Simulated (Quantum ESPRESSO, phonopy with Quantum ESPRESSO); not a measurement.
## BeS (F-43m): linear response and finite displacements

Do displaced supercells give the phonons of BeS (F-43m) that linear response gives?

Method: DFT PBE, scalar-relativistic, plane waves, GBRV ultrasoft pseudopotentials, in Quantum ESPRESSO 7.5.

Most raw output is cut from this account.

The database entry behind the starting cell differs from later determinations by our own check (0.1 to 0.3 % short, probably kX units), so it need not match the best structure at ambient conditions.

### 1. Set-up

It takes space group F-43m (No. 216, cubic). The conventional cell has a = 4.850 Å, b = 4.850 Å, c = 4.850 Å, α = 90.00°, β = 90.00°, γ = 90.00°. Be has 4 S at 2.10 Å nearest. Nearest to S lie 4 Be at 2.10 Å. Farther neighbours and most contacts between anions are not listed.

### 2. A first look

Before anything dear is run, a loose run with smearing shows whether this is a metal and how far the cell is from rest.

Input file probe.in:

```
 &control
    calculation='scf',
    prefix='x',
    outdir='./tmp',
    pseudo_dir='./pseudo',
    tprnfor=.true.,
    tstress=.true.,
    verbosity='high',
 /
 &system
    ibrav=2,
    celldm(1)=9.1651717,
    nat=2,
    ntyp=2,
    ecutwfc=45.0,
    ecutrho=270.0,
    occupations='smearing',
    smearing='gaussian',
    degauss=0.01,
 /
 &electrons
    conv_thr=1.0d-07,
    mixing_beta=0.7,
    electron_maxstep=100,
 /
ATOMIC_SPECIES
 Be      9.0122  Be.upf
 S      32.0600  S.upf
ATOMIC_POSITIONS crystal
 Be     0.000000000   0.000000000   0.000000000
 S      0.250000000   0.250000000   0.250000000
K_POINTS automatic
 6 6 6 0 0 0
```

Command:

```console
> OMP_NUM_THREADS=1 mpirun -n 4 pw.x -nk 4 -in probe.in > probe.out
```

Elapsed: 1.7 s, on 4 MPI ranks of Arm Neoverse V2, shared host.

This step gave:

```yaml
volume_per_atom: 14.26 Å³
pressure: 1.650 GPa
gap_on_the_k_mesh: 3.112 eV
```

A gap of 3.1 eV opens on this mesh, so the crystal is taken as an insulator; the start stands at 1.6 GPa.

### 3. Relaxing the cell and atoms

Frequencies change by per cents with a per cent of volume, so the structure is first brought to rest at this level of theory.

Input file relax.in:

```
 &control
    calculation='vc-relax',
    prefix='x',
    outdir='./tmp',
    pseudo_dir='./pseudo',
    tprnfor=.true.,
    tstress=.true.,
    forc_conv_thr=2.0d-05,
    etot_conv_thr=1.0d-07,
    nstep=40,
 /
 &system
    ibrav=2,
    celldm(1)=9.1651717,
    nat=2,
    ntyp=2,
    ecutwfc=45.0,
    ecutrho=270.0,
    occupations='fixed',
    nbnd=7,
 /
 &electrons
    conv_thr=1.0d-11,
    mixing_beta=0.7,
    electron_maxstep=100,
 /
 &ions
 /
 &cell
    press_conv_thr=0.1,
 /
ATOMIC_SPECIES
 Be      9.0122  Be.upf
 S      32.0600  S.upf
ATOMIC_POSITIONS crystal
 Be     0.000000000   0.000000000   0.000000000
 S      0.250000000   0.250000000   0.250000000
K_POINTS automatic
 8 8 8 0 0 0
```

Command:

```console
> OMP_NUM_THREADS=1 mpirun -n 4 pw.x -nk 4 -in relax.in > relax.out
```

Run time: 8 s. Hardware: 4 MPI ranks.

The steps of the relaxation:

```csv
step,energy less that of the first step (eV),largest force (eV/Å),pressure (GPa),volume (Å³)
1,0.0000,0.0000,1.61,28.52
2,-0.0018,0.0000,0.81,28.76
3,-0.0024,0.0000,0.02,29.00
4,-0.0024,0.0000,0.00,29.00
5,-0.0025,0.0000,0.01,29.00
```

```csv
"conventional cell, symmetrised",before,after,change
a (Å),4.850,4.877,+0.6 %
b (Å),4.850,4.877,+0.6 %
c (Å),4.850,4.877,+0.6 %
volume (Å³/atom),14.26,14.50,+1.7 %
```

The relaxed structure:

```cif
data_structure
_symmetry_space_group_name_H-M 'P 1'
_symmetry_Int_Tables_number 1
_cell_length_a 3.4486
_cell_length_b 3.4486
_cell_length_c 3.4486
_cell_angle_alpha 60.000
_cell_angle_beta 60.000
_cell_angle_gamma 60.000
_cell_volume 29.00
loop_
_atom_site_label
_atom_site_type_symbol
_atom_site_fract_x
_atom_site_fract_y
_atom_site_fract_z
_atom_site_occupancy
Be1 Be 0.00000 0.00000 0.00000 1
S2 S 0.25000 0.25000 0.25000 1
```

The last row of the table of steps is pw.x's closing run on a basis chosen anew for the final cell, so its energy can jump.

Read from the output:

| Property | Result |
| --- | --- |
| volume per atom | 14.50 Å³ |
| pressure | 0.006000 GPa |
| gap on the k-mesh | 3.149 eV |

The volume changes by +1.7 % from the cell with which this run began.

### 4. Ground state

The response is built on this ground state, so it is converged far tighter than an energy would need. With a gap, occupations are fixed, which also allows the response to an electric field.

Input file scf.in:

```
 &control
    calculation='scf',
    prefix='x',
    outdir='./tmp',
    pseudo_dir='./pseudo',
    tprnfor=.true.,
    tstress=.true.,
 /
 &system
    ibrav=2,
    celldm(1)=9.21637152,
    nat=2,
    ntyp=2,
    ecutwfc=45.0,
    ecutrho=270.0,
    occupations='fixed',
    nbnd=7,
 /
 &electrons
    conv_thr=1.0d-12,
    mixing_beta=0.7,
    electron_maxstep=100,
 /
ATOMIC_SPECIES
 Be      9.0122  Be.upf
 S      32.0600  S.upf
ATOMIC_POSITIONS crystal
 Be     0.000000000   0.000000000   0.000000000
 S      0.250000000   0.250000000   0.250000000
K_POINTS automatic
 8 8 8 0 0 0
```

Command:

```console
> OMP_NUM_THREADS=1 mpirun -n 4 pw.x -nk 4 -in scf.in > scf.out
```

Run time: 2.8 s. Hardware: 4 MPI ranks.

The cell stands at 0.0060 GPa, close enough for phonons.

### 5. Phonons on a q mesh

Linear response treats each wavevector in the unit cell, with no supercell; the 2×2×2 mesh fixes the range of the force constants to be had.

Input file ph.in:

```
phonons
 &inputph
    prefix='x',
    outdir='./tmp',
    fildyn='x.dyn',
    tr2_ph=1.0d-18,
    epsil=.true.,
    ldisp=.true.,
    nq1=2,
    nq2=2,
    nq3=2,
 /
```

Command:

```console
> OMP_NUM_THREADS=1 mpirun -n 4 ph.x -nk 4 -in ph.in > ph.out
```

Wall time 1.8 min (4 MPI ranks).

Read from the output:

```yaml
miss_of_the_charge_sum_rule: 0.002470 e
largest_acoustic_frequency_at_the_zone_centre_before_the_sum_rule: -18.62 cm⁻¹
highest_optical_zone_centre_mode_no_lo_to_term: 557.7 cm⁻¹
lowest_optical_zone_centre_mode: 557.7 cm⁻¹
mean_high_frequency_dielectric_constant: 5.270
largest_born_charge_in_size_third_of_the_trace: 1.628 e
lowest_mode_on_the_q_mesh_acoustic_ones_at_the_zone_centre_apart: 164.4 cm⁻¹
```

Frequencies (cm⁻¹) at each irreducible wavevector; negative means imaginary. Frequencies by wavevector:

```csv
q (fractions),star,mode 1,mode 2,mode 3,mode 4,mode 5,mode 6
0 0 0,1,-18.62,-18.62,-18.62,557.7,557.7,557.7
0 0 -0.5,4,164.4,164.4,367.4,537,537,603.1
0 -0.5 -0.5,3,233.2,233.2,368.1,499.6,499.6,649.3
```

Optical modes; normalised displacements of the dynamical-matrix file. Modes at Γ, with each element's share of the kinetic energy:

```csv
mode,frequency (cm⁻¹),symmetry,Be %,S %
1,557.7,T2,78,22
2,557.7,T2,78,22
3,557.7,T2,78,22
```

Displacements in mode 1 (557.7 cm⁻¹), the largest set to 1:
```
Be1  0.86  1.00  0.90
S2  -0.24 -0.28 -0.25
```

Born charge (rows field, columns displacement), before the sum rule (e), principal values of the symmetric part by kind of site:

```csv
atom,atoms with these values,low,middle,high,mean
Be1,1,1.63,1.63,1.63,1.63
S2,1,-1.63,-1.63,-1.63,-1.63
```

In full for Be1:

```
1.63 0.00 0.00
0.00 1.63 0.00
0.00 0.00 1.63
```

High-frequency dielectric tensor:

```
5.27 0.00 0.00
0.00 5.27 0.00
0.00 0.00 5.27
```

The acoustic modes at Γ come out as far as 18.6 cm⁻¹ from zero, where they should vanish, a sizeable error of basis and grid; the Born charges miss their sum rule by 0.0025 e, which is good.

### 6. Fourier transform to real space

The dynamical matrices of the mesh are Fourier-transformed to force constants in real space, after the long-range dipole part is taken out.

Input file q2r.in:

```
 &input
    fildyn='x.dyn',
    zasr='simple',
    flfrc='x.fc',
 /
```

Command:

```console
> q2r.x < q2r.in > q2r.out
```

Run time: 0.49 s. Hardware: 1 thread.

### 7. Dispersion

From the force constants any wavevector is cheap; points of the mesh come back as solved, but for the sum rule and, in polar crystals, the LO-TO term at Γ; the rest is interpolation.

Input file matdyn.in:

```
 &input
    asr='simple',
    flfrc='x.fc',
    flfrq='x.freq',
    flvec='x.modes',
    q_in_band_form=.true.,
    q_in_cryst_coord=.true.,
 /
8
  0.0000000   0.0000000   0.0000000  12  ! GAMMA
  0.0000000   0.5000000   0.5000000  12  ! X
  0.0000000   0.6250000   0.3750000   1  ! U
 -0.3750000   0.3750000  -0.0000000  12  ! K
  0.0000000   0.0000000   0.0000000  12  ! GAMMA
  0.0000000   0.5000000  -0.0000000  12  ! L
 -0.2500000   0.5000000   0.2500000  12  ! W
  0.0000000   0.5000000   0.5000000   1  ! X
```

Command:

```console
> matdyn.x -in matdyn.in > matdyn.out
```

The job ended after 0.5 s (1 thread).

This step gave:

```
lowest frequency on the path : 0 cm⁻¹
```

Matdyn.x, sum rule simple. The phonon branches at the labelled points (cm⁻¹):

```csv
point,branch 1,branch 2,branch 3,branch 4,branch 5,branch 6
Γ,0,0,0,559,559,658
halfway,157,157,258,532,532,655
X,234,234,368,501,501,650
halfway,230,254,361,504,508,639
U,217,291,343,514,529,610
jump to K,217,291,343,514,529,610
halfway,133,194,266,545,548,623
Γ,0,0,0,559,559,658
halfway,116,116,251,549,549,635
L,165,165,368,538,538,604
halfway,197,248,351,525,555,586
W,265,269,336,507,562,582
halfway,249,250,355,504,520,628
X,234,234,368,501,501,650
```

All branches are real along the path.

### 8. Sums over the zone

Sums over the zone need many more wavevectors than were solved, so the interpolation is sampled on a dense mesh.

Input file matdyn.in:

```
 &input
    asr='simple',
    flfrc='x.fc',
    dos=.true.,
    fldos='x.dos',
    nk1=16,
    nk2=16,
    nk3=16,
    deltaE=1.0,
 /
```

Command:

```console
> matdyn.x -in matdyn.in > matdyn.out
```

Wall time 5 s (1 thread).

Numbers from this step:

- share of modes beyond 3i cm⁻¹ on the dense interpolated mesh: 0
- zero-point energy per atom: 74.4 meV
- heat capacity at 300 K: 18.16 J/(mol atoms K)
- vibrational entropy at 300 K: 15.53 J/(mol atoms K)

The phonon density of states has structure finer than the step of the table below, so its rows give means over 20 cm⁻¹, whole bins alone (the curve runs from 0 to 656 cm⁻¹). Peaks (cm⁻¹: height): total 232.0: 0.0170, 340.0: 0.0303, 544.0: 0.0659, 600.0: 0.0172; Be 544.0: 0.0540, 600.0: 0.0165; S 232.0: 0.0140, 340.0: 0.0295, 544.0: 0.0119.

Tetrahedra. Table of phonon density of states by wavenumber; means over each step; values in 1/cm⁻¹/cell:

```csv
wavenumber (cm⁻¹),total,Be,S
20,4.0e-5,8.0e-6,3.3e-5
40,3.0e-4,6.3e-5,2.3e-4
60,7.6e-4,1.6e-4,6.0e-4
80,0.00148,3.2e-4,0.00116
100,0.00253,5.4e-4,0.00199
120,0.00400,8.4e-4,0.00316
140,0.00625,0.00129,0.00497
160,0.0108,0.00217,0.00865
180,0.0153,0.00299,0.0123
200,0.0160,0.00304,0.0130
220,0.0166,0.00301,0.0136
240,0.0137,0.00226,0.0114
260,0.0109,0.00155,0.00938
280,0.0106,0.00135,0.00922
300,0.00462,5.0e-4,0.00412
320,0.00733,5.6e-4,0.00678
340,0.0218,6.5e-4,0.0211
360,0.00687,1.1e-4,0.00676
380,8.5e-6,0,8.5e-6
400,0,0,0
420,0,0,0
440,0,0,0
460,0,0,0
480,0,0,0
500,0.00597,0.00477,0.00119
520,0.0293,0.0237,0.00559
540,0.0493,0.0404,0.00886
560,0.0154,0.0133,0.00214
580,0.00569,0.00533,3.6e-4
600,0.0165,0.0157,7.6e-4
620,0.0130,0.0121,8.8e-4
640,0.0121,0.0109,0.00118
```

Harmonic thermodynamic functions per atom, summed over the density of states scaled to three modes an atom; melting is ignored. Thermodynamic functions:

```csv
T (K),F_vib (meV/atom),S (J/mol-atom/K),C_V (J/mol-atom/K)
0,74.4,0,0
50,74.35,0.413,1.313
100,73.63,2.619,5.658
200,67.65,9.086,13.46
300,54.83,15.53,18.16
400,35.76,21.13,20.64
500,11.31,25.9,22.02
600,-17.7,30,22.85
700,-50.68,33.56,23.37
800,-87.12,36.7,23.72
900,-126.6,39.52,23.97
1000,-168.9,42.05,24.15
```

At 300 K the heat capacity has reached 73 % of the Dulong-Petit value.

### 9. Modes with the sum rule

A rigid shift of the crystal must cost nothing, but grids and finite bases break this; the acoustic sum rule is imposed before the matrix is diagonalised again. With Born charges the intensities follow, and the static dielectric tensor.

Input file dynmat.in:

```
 &input
    fildyn='x.dyn1',
    asr='simple',
    lperm=.true.,
 /
```

Command:

```console
> dynmat.x -in dynmat.in > dynmat.out
```

Wall time 0.48 s (1 thread).

This step gave:

| Item | Value |
| --- | --- |
| highest optical zone-centre mode (no LO-TO term) | 558.8 cm⁻¹ |
| lowest optical zone-centre mode | 558.8 cm⁻¹ |
| mean static dielectric constant | 7.313 |

Zone-centre frequencies as printed; negative means imaginary. Modes:

```csv
mode,frequency (cm⁻¹)
1,0
2,0
3,0
4,558.8
5,558.8
6,558.8
```

Degenerate modes summed, no LO-TO term. Infrared lines, with heights relative to the strongest:

```csv
position (cm⁻¹),lines merged,label,"IR intensity, relative"
559,3,T2,100
```

Static dielectric tensor (ions relaxed, fixed cell):

```
7.31 0.00 0.00
0.00 7.31 0.00
0.00 0.00 7.31
```

The rule also moves an optical mode by 1.1 cm⁻¹.

### 10. Sum rules set otherwise (asr crystal)

The rule can be imposed in more than one way; the choices should agree where the raw error is small.

Input file dynmat.in:

```
 &input
    fildyn='x.dyn1',
    asr='crystal',
    lperm=.true.,
 /
```

Command:

```console
> dynmat.x -in dynmat.in > dynmat.out
```

Run time: 0.47 s. Hardware: 1 thread.

This step gave:

- highest optical zone-centre mode (no LO-TO term): 558.4 cm⁻¹
- lowest optical zone-centre mode: 558.4 cm⁻¹
- mean static dielectric constant: 7.316

Zone-centre frequencies as printed; negative means imaginary. Modes:

```csv
mode,frequency (cm⁻¹)
1,0
2,0
3,0
4,558.4
5,558.4
6,558.4
```

Against the first rule no mode moves by more than 0.5 cm⁻¹.

### 11. Sum rules set otherwise (asr no)

Without the rule the raw error of the acoustic modes shows.

Input file dynmat.in:

```
 &input
    fildyn='x.dyn1',
    asr='no',
    lperm=.true.,
 /
```

Command:

```console
> dynmat.x -in dynmat.in > dynmat.out
```

The job ended after 0.47 s (1 thread).

This step gave:

```
highest optical zone-centre mode (no LO-TO term) : 557.7 cm⁻¹
lowest optical zone-centre mode                  : 557.7 cm⁻¹
mean static dielectric constant                  : 7.322
```

Zone-centre frequencies as printed; negative means imaginary. Modes:

```csv
mode,frequency (cm⁻¹)
1,-18.62
2,-18.62
3,-18.62
4,557.7
5,557.7
6,557.7
```

Against the first rule no mode moves by more than 18.7 cm⁻¹.

### 12. Modes along a direction of q (1 0 0)

A longitudinal polar mode sets up a macroscopic field that stiffens it; the term hangs on the direction from which q goes to zero.

Input file dynmat.in:

```
 &input
    fildyn='x.dyn1',
    asr='simple',
    q(1)=1.0,
    q(2)=0.0,
    q(3)=0.0,
 /
```

Command:

```console
> dynmat.x -in dynmat.in > dynmat.out
```

It took 0.47 s on 1 thread.

Read from the output:

| Property | Result |
| --- | --- |
| highest mode moved by the LO-TO term | 658.3 cm⁻¹ |

Zone-centre frequencies as printed; negative means imaginary. Modes:

```csv
mode,frequency (cm⁻¹)
1,0
2,0
3,0
4,558.8
5,558.8
6,658.3
```

The field moves one mode, from 559 to 658 cm⁻¹; the others stay.

### 13. The dispersion under another sum rule (asr no)

The sum rule corrects the force constants themselves, so it can shift branches at any wavevector, low ones most.

Input file matdyn.in:

```
 &input
    asr='no',
    flfrc='x.fc',
    flfrq='x.freq',
    flvec='x.modes',
    q_in_band_form=.true.,
    q_in_cryst_coord=.true.,
 /
8
  0.0000000   0.0000000   0.0000000   8  ! GAMMA
  0.0000000   0.5000000   0.5000000   8  ! X
  0.0000000   0.6250000   0.3750000   1  ! U
 -0.3750000   0.3750000  -0.0000000   8  ! K
  0.0000000   0.0000000   0.0000000   8  ! GAMMA
  0.0000000   0.5000000  -0.0000000   8  ! L
 -0.2500000   0.5000000   0.2500000   8  ! W
  0.0000000   0.5000000   0.5000000   1  ! X
```

Command:

```console
> matdyn.x -in matdyn.in > matdyn.out
```

It took 0.48 s on 1 thread.

Numbers from this step:

* lowest frequency on the path: -18.62 cm⁻¹

Matdyn.x, sum rule no. The phonon branches at the labelled points (cm⁻¹):

```csv
point,branch 1,branch 2,branch 3,branch 4,branch 5,branch 6
Γ,-19,-19,-19,558,558,657
halfway,156,156,257,531,531,654
X,233,233,368,500,500,649
halfway,229,254,361,503,507,638
U,216,290,343,513,527,609
jump to K,216,290,343,513,527,609
halfway,132,194,265,544,547,622
Γ,-19,-19,-19,558,558,657
halfway,114,114,251,548,548,634
L,164,164,367,537,537,603
halfway,197,248,351,524,554,585
W,264,268,336,506,560,581
halfway,248,249,354,503,518,627
X,233,233,368,500,500,649
```

At the labelled points the branches move by no more than 18.7 cm⁻¹.

### 14. Forces on displaced supercells

Forces on all atoms of a supercell with one atom moved give a row of the force constants; symmetry keeps the number of cells small.

phonopy's generate_displacements, with the cell and distance of the script printed below, gave the displaced supercells; each was written as a pw.x input.

Input file disp-001.in:

```
 &control
    calculation='scf',
    prefix='x',
    outdir='./tmp',
    pseudo_dir='./pseudo',
    tprnfor=.true.,
 /
 &system
    ibrav=0,
    nat=16,
    ntyp=2,
    ecutwfc=45.0,
    ecutrho=270.0,
    occupations='fixed',
    nbnd=42,
 /
 &electrons
    conv_thr=1.0d-10,
    mixing_beta=0.7,
    electron_maxstep=100,
 /
ATOMIC_SPECIES
 Be      9.0122  Be.upf
 S      32.0600  S.upf
CELL_PARAMETERS angstrom
    -4.877093776    0.000000000    4.877093776
     0.000000000    4.877093776    4.877093776
    -4.877093776    4.877093776    0.000000000
ATOMIC_POSITIONS crystal
 Be     0.002899705   0.000000000   0.000000000
 Be     0.500000000   0.000000000   0.000000000
 Be     0.000000000   0.500000000   0.000000000
 Be     0.500000000   0.500000000   0.000000000
 Be     0.000000000   0.000000000   0.500000000
 Be     0.500000000   0.000000000   0.500000000
 Be     0.000000000   0.500000000   0.500000000
 Be     0.500000000   0.500000000   0.500000000
 S      0.125000000   0.125000000   0.125000000
 S      0.625000000   0.125000000   0.125000000
 S      0.125000000   0.625000000   0.125000000
 S      0.625000000   0.625000000   0.125000000
 S      0.125000000   0.125000000   0.625000000
 S      0.625000000   0.125000000   0.625000000
 S      0.125000000   0.625000000   0.625000000
 S      0.625000000   0.625000000   0.625000000
K_POINTS automatic
 4 4 4 0 0 0
```

Command:

```console
> OMP_NUM_THREADS=1 pw.x -in disp-001.in > disp-001.out
```

Elapsed: 5.6 min, on 1 thread.

Read from the output:

```
gap on the k-mesh : 3.125 eV
```

### 15. Forces on displaced supercells

disp-002.in, as its differences from disp-001.in of step 14:

```diff
@@ -29,3 +29,3 @@
 ATOMIC_POSITIONS crystal
- Be     0.002899705   0.000000000   0.000000000
+ Be     0.000000000   0.000000000   0.000000000
  Be     0.500000000   0.000000000   0.000000000
@@ -37,3 +37,3 @@
  Be     0.500000000   0.500000000   0.500000000
- S      0.125000000   0.125000000   0.125000000
+ S      0.127899705   0.125000000   0.125000000
  S      0.625000000   0.125000000   0.125000000
```

Command:

```console
> OMP_NUM_THREADS=1 pw.x -in disp-002.in > disp-002.out
```

Run time: 5.5 min. Hardware: 1 thread.

Read from the output:

- gap on the k-mesh: 3.141 eV

(Continued in part 2 of 2.)

[Host names and launcher messages were left out of these logs when they were recorded.]

[Logs are printed without paths, hosts, clocks, repeated set-up lines and the standing remarks that a program may print on its own settings, such as how far it seeks lower states.]

[Hosts, paths, dates, database ids (printed as entryN), source tags and the programs' standing remarks are cut or masked in the printed files.]
